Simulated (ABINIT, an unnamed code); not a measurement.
Two runs on CsLiMoO4 (F-43m).

The structure is cubic, space group F-43m (No. 216). Conventional cell: a = 8.392 Å, b = 8.392 Å, c = 8.392 Å, α = 90.00°, β = 90.00°, γ = 90.00°. Nearest to Cs lie 12 O at 3.49 Å. Nearest to Li lie 4 O at 1.87 Å. Nearest to Mo lie 4 O at 1.76 Å. Nearest to O lie 1 Mo at 1.76 Å and 1 Li at 1.87 Å and 3 Cs at 3.49 Å. Farther neighbours and most contacts between anions are not listed.

```xyz
7
Lattice="0.0000 4.1960 4.1960 4.1960 0.0000 4.1960 4.1960 4.1960 0.0000" Properties=species:S:1:pos:R:3 pbc="T T T"
Cs    6.2940    6.2940    6.2940
Li    4.1960    4.1960    4.1960
Mo    2.0980    2.0980    2.0980
O     3.1152    5.2768    5.2768
O     5.2768    5.2768    3.1152
O     5.2768    3.1152    5.2768
O     3.1152    3.1152    3.1152
```

The cell and positions are those that the Materials Project relaxed with its own functionals (PBE, PBE+U or r2SCAN), kept fixed. Spin-orbit coupling is left out unless a run names it.

The first (ABINIT, G0W0 on LDA, norm-conserving files, 2×2×2 mesh, 122 bands, screening to 114.3 eV, Godby-Needs plasmon pole) moved the gap on the mesh from 4.43 eV to 6.16 eV.

Question: What gap does the second give (ABINIT, G0W0 on LDA, norm-conserving files, 2×2×2 mesh, 122 bands, screening to 114.3 eV, Engel-Farid plasmon pole)?

6.15 eV, that is −0.01 eV from the first. These two treatments agree here; that need not hold for other pole counts or grids.

The 2×2×2 mesh is coarse for this cell, which bears on the long-range parts of exchange and screening.

The many-body steps are scalar-relativistic: spin-orbit coupling is not in them.

Measured cost of this study's runs, whether or not they are used above (ABINIT, LDA, CsLiMoO4, 7 atoms, cutoff 36 Ha), all on 4 MPI ranks of Arm Neoverse V1, shared host:

| run | k-mesh | bands | screening cutoff | frequencies | runs | wall time |
| --- | --- | --- | --- | --- | --- | --- |
| SCF | 4×4×4 | – | – | – | 1 | 45 s |
| states at fixed density | 2×2×2 | 291 | – | – | 1 | 3 min |
| screening | 2×2×2 | 122 | 4.2 Ha | plasmon pole | 1 | 34 s |
| G0W0 self-energy | 2×2×2 | 122 | 4.2 Ha | plasmon pole | 2 | 12 to 21 s each |

Each time is that of one step. Some steps read the files of earlier runs, which need not all be listed here.

[Paths, hosts, dates, memory and timing lines, banners, echoed tables and standing remarks are left out of the program output.]

[Logs are printed without paths, hosts, clocks, repeated set-up lines and the standing remarks that a program may print on its own settings, such as how far it seeks lower states.]

[Runs of the session that timed out or met a known fault of the program may be left out.]

[Hosts, paths, dates, database ids (printed as entryN), source tags and the programs' standing remarks are cut or masked in the printed files.]

[G0W0 gaps are taken among the corrected bands and points alone; a level outside them can change the order at an edge.]

[Where the unnamed code stands beside ABINIT at settings called matched, ABINIT's density can come from a denser mesh and the files from another edition; pairs whose starting gaps differed by over 0.03 eV were left out, so agreement reads better than it is.]
